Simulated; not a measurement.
# The substitutional impurity C_S in MgSc2S4 (Fd-3m) at charge −1, part 2 of 2

Aim: the structure, spin and electronic states of C_S in MgSc2S4 (Fd-3m) with charge −1. The model is a cell of 56 host atoms with 1 S taken out and 1 C put in.

Plane-wave PAW DFT, PBEsol; relaxation and single points of a defect supercell at fixed charge in a uniform background.

So far: Starting point; Relaxation, PBEsol.

### 3. Single point

Level of this step: plane-wave PAW DFT, PBEsol; single point of a charged defect supercell on the structure relaxed with PBEsol.

Defect states can disperse in a cell of this size, so the energy is taken again at a 2×2×2 shifted mesh, on the relaxed structure. This run also reports how far each state near the gap is spread, and the spin density at the nuclei.

The sampling is now a 2×2×2 shifted mesh.

Input file qm1_M1.point/input.yaml:

```yaml
crystal:
  checkpoint: "../qm1_M1.relax.run"
  host: checkpoint
total_charge: -1
basis:
  ecutwfc: 420
  xc_grid: 2
hamiltonian:
  xc: pbesol
kpoints:
  mp_grid: { grid: [2, 2, 2], shift: [0.5, 0.5, 0.5] }
magnetization:
  spin_polarized: true
  initial_magnetization: 1
  spin_locking: { lock_magnetization: hard }
scf:
  occupations: { method: fermi_dirac, width: 0.01 }
  max_iter: 60
output:
  forces: true
  eigenvalues: true
  charged_corrections:
    epsilon: 6.61
    static_epsilon: 15.67
    defect_position: [0.383083, 0.616917, 0.616917]
  eigenstates: { localisation: true }
  populations: true
  efg: {}
checkpoint:
  read: "../qm1_M1.relax.run"
  write: "../qm1_M1.point.run"
  compress: false
  write_wavefunctions: false
  write_every: 100000
```

On the command line:

```bash
$ dft run input.yaml --threads 4 --pin off --max-ram 7536MiB --backend cpu --events-out ev --progress --plain --runs-dir out
```

Numbers of over 12 decimals in the logs are rounded to 6 here.

Output:

```text
[...]
crystal.checkpoint: the structure is that of <dir>, a `relax` run, at its step 7: its result, under pbesol at a charge of -1 e; 56 atoms read, 0 with a starting moment; crystal.structure_sha256 for this input is
[...]
Crystal: 56 atoms, lattice volume = 1184.527 Å³
Basis set: ecut = 420 eV, 23031 PW (Γ), exchange–correlation on 144×144×144 points (8 copies of the dense FFT grid, shifted against one another)
Bands: 280, of which v1, the nominal top of the filled ones, is band 224 counted from 1 (223 counted from 0)
Symmetry: 1 space group operations
[...]
k-points: 4 of 8 (time reversal used)
[...]
Starting moments: Σ|m| = 1 μB on 56 of 56 sites; this step starts from the density that it was given
[...]
SCF iter   9: F=-76846.286490 eV  HF=-76846.286490 eV  |F-HF|=9.76e-9  |Δ(HF+E_count)|=   9.90e-9  Δρ=6.68e-7 (↑6.67e-7 ↓6.68e-7)  dr2=3.16e-8  dr2_m=4.88e-10  M=1.000 μB ∫|m|=1.082 μB  ethr=2.24e-11  ⟨swp⟩=9.5  Hψ=7874  notcnv=0
SCF 1 converged in 9 iterations: F = -76846.286490 eV  dr2 = 3.16e-8
[...]
SCF converged after 9 iterations
Stability checked in part: among states of this total moment the steps that led to this state did not find it unstable. No probe was made; neither looks for a lower state of another moment (fixed_total_moment; see scf.lower_state_search)
Magnetization: 1.0000 μB (224.0000 up, 223.0000 down)
Absolute magnetization: 1.0911 μB (∫|ρ↑−ρ↓|, with the PAW one-centre terms)
[...]
Per-site moments (μB) at R_I (Å): [(0.000135426, 1.006936), (4.644986658698778e-5, 1.001789), (0.000317853, 1.003382), [... 53 left out ...]
Free energy (F): -76846.286490 eV
[...]
Internal energy: -76846.286473 eV  (E = F + TS)
E sigma→0 (E₀):  -76846.286482 eV
Entropy (-TS):   -0.000018 eV (-0.000 meV/atom)
Fermi energy:    6.196101 (↑ 6.826570, ↓ 6.196101) eV
[...]
--- Forces (eV/Å), atoms counted from 1 ---
  atom   1  Mg    -0.00017961    -0.00389180    -0.00178799
  atom   2  Mg    -0.00417630    -0.01055026    -0.00282266
  [... 3 atoms left out ...]
  atom   6  Mg     0.01523671    -0.00040578    -0.00512774
  [... 5 atoms left out ...]
  atom  12  Sc    -0.01143409     0.01094886     0.00310412
  atom  13  Sc     0.01784070    -0.00698154     0.03899646
  [... 4 atoms left out ...]
  atom  18  Sc     0.02478596     0.04262897    -0.00903106
  [... 7 atoms left out ...]
  atom  26  C      0.01480949     0.00020962     0.00216122
  [... 2 atoms left out ...]
  atom  29  S     -0.00694718     0.00713285    -0.01134270
  atom  30  S     -0.00798160    -0.02125844     0.00383679
  [... 9 atoms left out ...]
  atom  40  S     -0.00043377    -0.00910742     0.00658187
  atom  41  S     -0.01483227     0.00408735     0.00675258
  [... 13 atoms left out ...]
  atom  55  S     -0.00000115     0.01000085    -0.00908376
  [... 1 atom left out ...]
  max |Σ_I F_I| component: 4.48e-5 eV/Å
--- PAW observables at the nuclei: V_zz in 10²¹ V/m², potentials from the cell's mean, atoms counted from 1 ---
  [... 10 lines on atoms farther from the defect left out ...]
  atom   6  Mg V_zz =    -2.130741   η = 0.0876   by run symmetry: allowed
            electrostatic potential = -1100.486021 V   contact ρ = 7763.493564 e/Å³   contact ρ_s (e/Å³): all electrons -0.116719, valence -0.115150
  [... 10 lines on atoms farther from the defect left out ...]
  atom  12  Sc V_zz =    -2.298257   η = 0.0118   by run symmetry: allowed
[...]
atom  13  Sc V_zz =    -1.539704   η = 0.5478   by run symmetry: allowed
[...]
atom  18  Sc V_zz =    -1.407937   η = 0.7868   by run symmetry: allowed
[...]
atom  26  C  V_zz =    +4.166526   η = 0.3004   by run symmetry: allowed
[...]
atom  29  S  V_zz =    -1.683564   η = 0.8211   by run symmetry: allowed
[...]
atom  30  S  V_zz =    -1.654146   η = 0.8580   by run symmetry: allowed
[...]
atom  40  S  V_zz =    +2.081585   η = 0.5001   by run symmetry: allowed
[...]
atom  41  S  V_zz =    +1.848802   η = 0.3784   by run symmetry: allowed
[...]
atom  55  S  V_zz =    +2.140791   η = 0.5044   by run symmetry: allowed
[...]
--- Charged-cell corrections in eV (Makov–Payne, q = -1.000 e, ε = 6.610 of the electrons, 15.670 with the ions) ---
[...]
E_corr1          = +0.292086  (monopole, q²α_M/2εL)
  F Makov-Payne    = n/a  (the rows are of the electrons' constant alone; dft place-levels tells what screens the charge)
[...]
--- Band table (eV; the first three rows and the last of 8) ---
[...]
[... further k-points left out ...]
--- Löwdin populations: 56 sites ---
  site symbol       q [e]    m [muB]
     0     Mg      8.5615     0.0000
     1     Mg      8.5647    -0.0001
  [... 3 atoms left out ...]
     5     Mg      8.5707    -0.0063
  [... 5 atoms left out ...]
    11     Sc     10.1817     0.0253
    12     Sc     10.2159     0.0511
  [... 4 atoms left out ...]
    17     Sc     10.2231     0.0556
  [... 7 atoms left out ...]
    25      C      5.0188     0.6520
  [... 2 atoms left out ...]
    28      S      6.7282     0.0154
    29      S      6.7284     0.0136
  [... 9 atoms left out ...]
    39      S      6.7034     0.0156
    40      S      6.7023     0.0014
  [... 13 atoms left out ...]
    54      S      6.7036     0.0179
  [... 1 atom left out ...]
  spilling = 0.005049 (of n_electrons = 447.000000)
```

It took 2.1 min on 4 threads of Intel Xeon 6975P-C (Granite Rapids), shared host; peak memory 6.2 GiB; 7.8 min of CPU time.

Under PBEsol at a 2×2×2 shifted mesh the largest force component on this structure is 0.04 eV/Å.

From eigenstates.tsv, first k-point; energies on the run's zero. The participation number counts the atoms that a state is spread over, of 56; bands count from 0.

```
spin  band  energy (eV)  occupation  participation  largest share on  share
down   217        5.327        1.00           34.1               S41   0.06
down   218        5.422        1.00           33.0               S30   0.06
down   219        5.575        1.00           23.3               C26   0.13
down   220        5.647        1.00           34.6               S31   0.06
down   221        5.832        1.00           11.8               C26   0.26
down   222        5.993        1.00            4.0               C26   0.48
down   223        6.341        0.00            4.1               C26   0.47
down   224        7.718        0.00           33.7              Sc11   0.06
down   225        7.839        0.00           23.0              Sc20   0.09
down   226        7.841        0.00           26.7              Sc24   0.07
down   227        7.992        0.00           27.0              Sc23   0.09
  up   218        5.416        1.00           33.2               S30   0.06
  up   219        5.489        1.00           24.6               C26   0.13
  up   220        5.509        1.00           21.3               C26   0.15
  up   221        5.718        1.00            8.8               C26   0.31
  up   222        5.750        1.00           29.3               C26   0.10
  up   223        5.811        1.00           10.2               C26   0.29
  up   224        7.715        0.00           33.9              Sc11   0.06
  up   225        7.832        0.00           27.0              Sc24   0.07
  up   226        7.835        0.00           23.6              Sc16   0.08
  up   227        7.987        0.00           27.2              Sc23   0.09
  up   228        8.028        0.00           27.8              Sc22   0.07
```

Under PBEsol at the first k-point of a 2×2×2 shifted mesh, the highest filled state is spin down, spread over 4 of 56 atoms, and the lowest empty one, 0.35 eV above it, is spin down, spread over 4 of 56 atoms.

Valence electrons by atom (Löwdin), nearest atoms first, with the excess over far atoms of the same element, which can also hold differences between inequivalent host sites (the log counts sites from 0):

```
atom  distance from the centre (Å)  electrons  excess
 C26                          0.23      5.019       -
 Mg6                          1.99      8.571   0.007
Sc18                          2.29     10.223   0.040
Sc13                          2.30     10.216   0.033
Sc12                          2.35     10.182  -0.002
 S55                          3.48      6.704  -0.012
 S40                          3.48      6.703  -0.012
 S41                          3.52      6.702  -0.013
```

The largest moments in the atoms' spheres: C26 0.43, Sc18 0.04, Sc13 0.03, S34 0.02, S33 0.02, S55 0.01 μB.

Isotropic hyperfine couplings from the contact spin densities (Fermi contact term with core polarisation, no dipolar part), the largest:

```
atom  isotope  distance from the centre (Å)  contact spin density (e/Å³)  A (MHz)
Sc18     45Sc                          2.29                        0.652    105.1
Sc13     45Sc                          2.30                        0.514     82.8
 C26      13C                          0.23                        0.101     16.8
Sc12     45Sc                          2.35                      -0.0657    -10.6
 Mg6     25Mg                          1.99                       -0.117      4.7
 S34      33S                          5.02                       0.0894      4.5
 S33      33S                          5.02                       0.0732      3.7
Sc17     45Sc                          5.86                       0.0186      3.0
Sc14     45Sc                          5.86                       0.0157      2.5
Sc20     45Sc                          5.87                       0.0101      1.6
```

From the caveats of place-levels on the PBEsol run of this state at a 2×2×2 shifted mesh, each cut to its opening words:

- charge −1 (1 μB): it parts from the run at its places by a charge that spreads by about 3.1 Å along one vector (1.8 Å or more is wide), by its potential at epsilon 6.61, taken [...]
- charge −1 (1 μB): its displacements don't fall off away from the defect: farther atoms stand 0.014 Å off the host's places

### 4. Outcome

```json
{"charge": "−1", "total moment": "1.00 μB, locked in the input", "energy gained in the first finished relaxation of this state as set up": "2.12 eV, from the randomly displaced start", "largest displacement from the ideal sites": "0.46 Å", "neighbours of C26": "Sc 2.18, Sc 2.19, Mg 2.21, Sc 2.24, S 3.30, S 3.30, S 3.34 Å", "correction by place-levels, image charge and alignment (PBEsol)": "0.22 eV", "move of C26 off its site": "0.23 Å", "highest filled state at the first k-point": "spin down, spread over 4 of 56 atoms", "lowest empty state at the first k-point": "0.35 eV above it, spin down, spread over 4 of 56 atoms", "largest moment in an atom's sphere": "0.43 μB on C26", "largest contact hyperfine coupling": "105 MHz (45Sc, Sc18)"}
```

What this shows: At charge −1 the cell relaxes by 2.12 eV from its start (a figure that depends in part on that start) in its first finished relaxation; after the last one (PBEsol) atoms stand up to 0.46 Å from the ideal sites; at the first k-point the highest filled state is spread over 4 of 56 atoms and the lowest empty one lies 0.35 eV above it. place-levels (PBEsol) holds charge −1 at 1 μB, and puts (0/−1) at 0.45 eV and (−1/−2) at 0.77 eV above the valence top, with a gap of 1.46 eV. The energy fell by 2.116 eV from the randomly displaced start; against the sites as typed, Mg6 ends farthest off, by 0.46 Å, once the mean shift is taken out. Against a neutral run at the same places, place-levels reads the difference in charge as wide (3.07 Å where it is widest against the cell, wide from 1.83 Å); the carrier so read can be that of either run. What this leaves open: PBEsol makes the gap too small and tends to spread out bound carriers.

[Logs are printed without paths, hosts, clocks, repeated set-up lines and the standing remarks that a program may print on its own settings, such as how far it seeks lower states.]

[Hosts, paths, dates, database ids (printed as entryN), source tags and the programs' standing remarks are cut or masked in the printed files.]

[A defect's name tells the site on which it was built; relaxed atoms can leave that site.]

[For some hosts the program warned that the k-mesh of the response run may be too coarse for force constants and the static dielectric constant; such warnings are not shown here.]
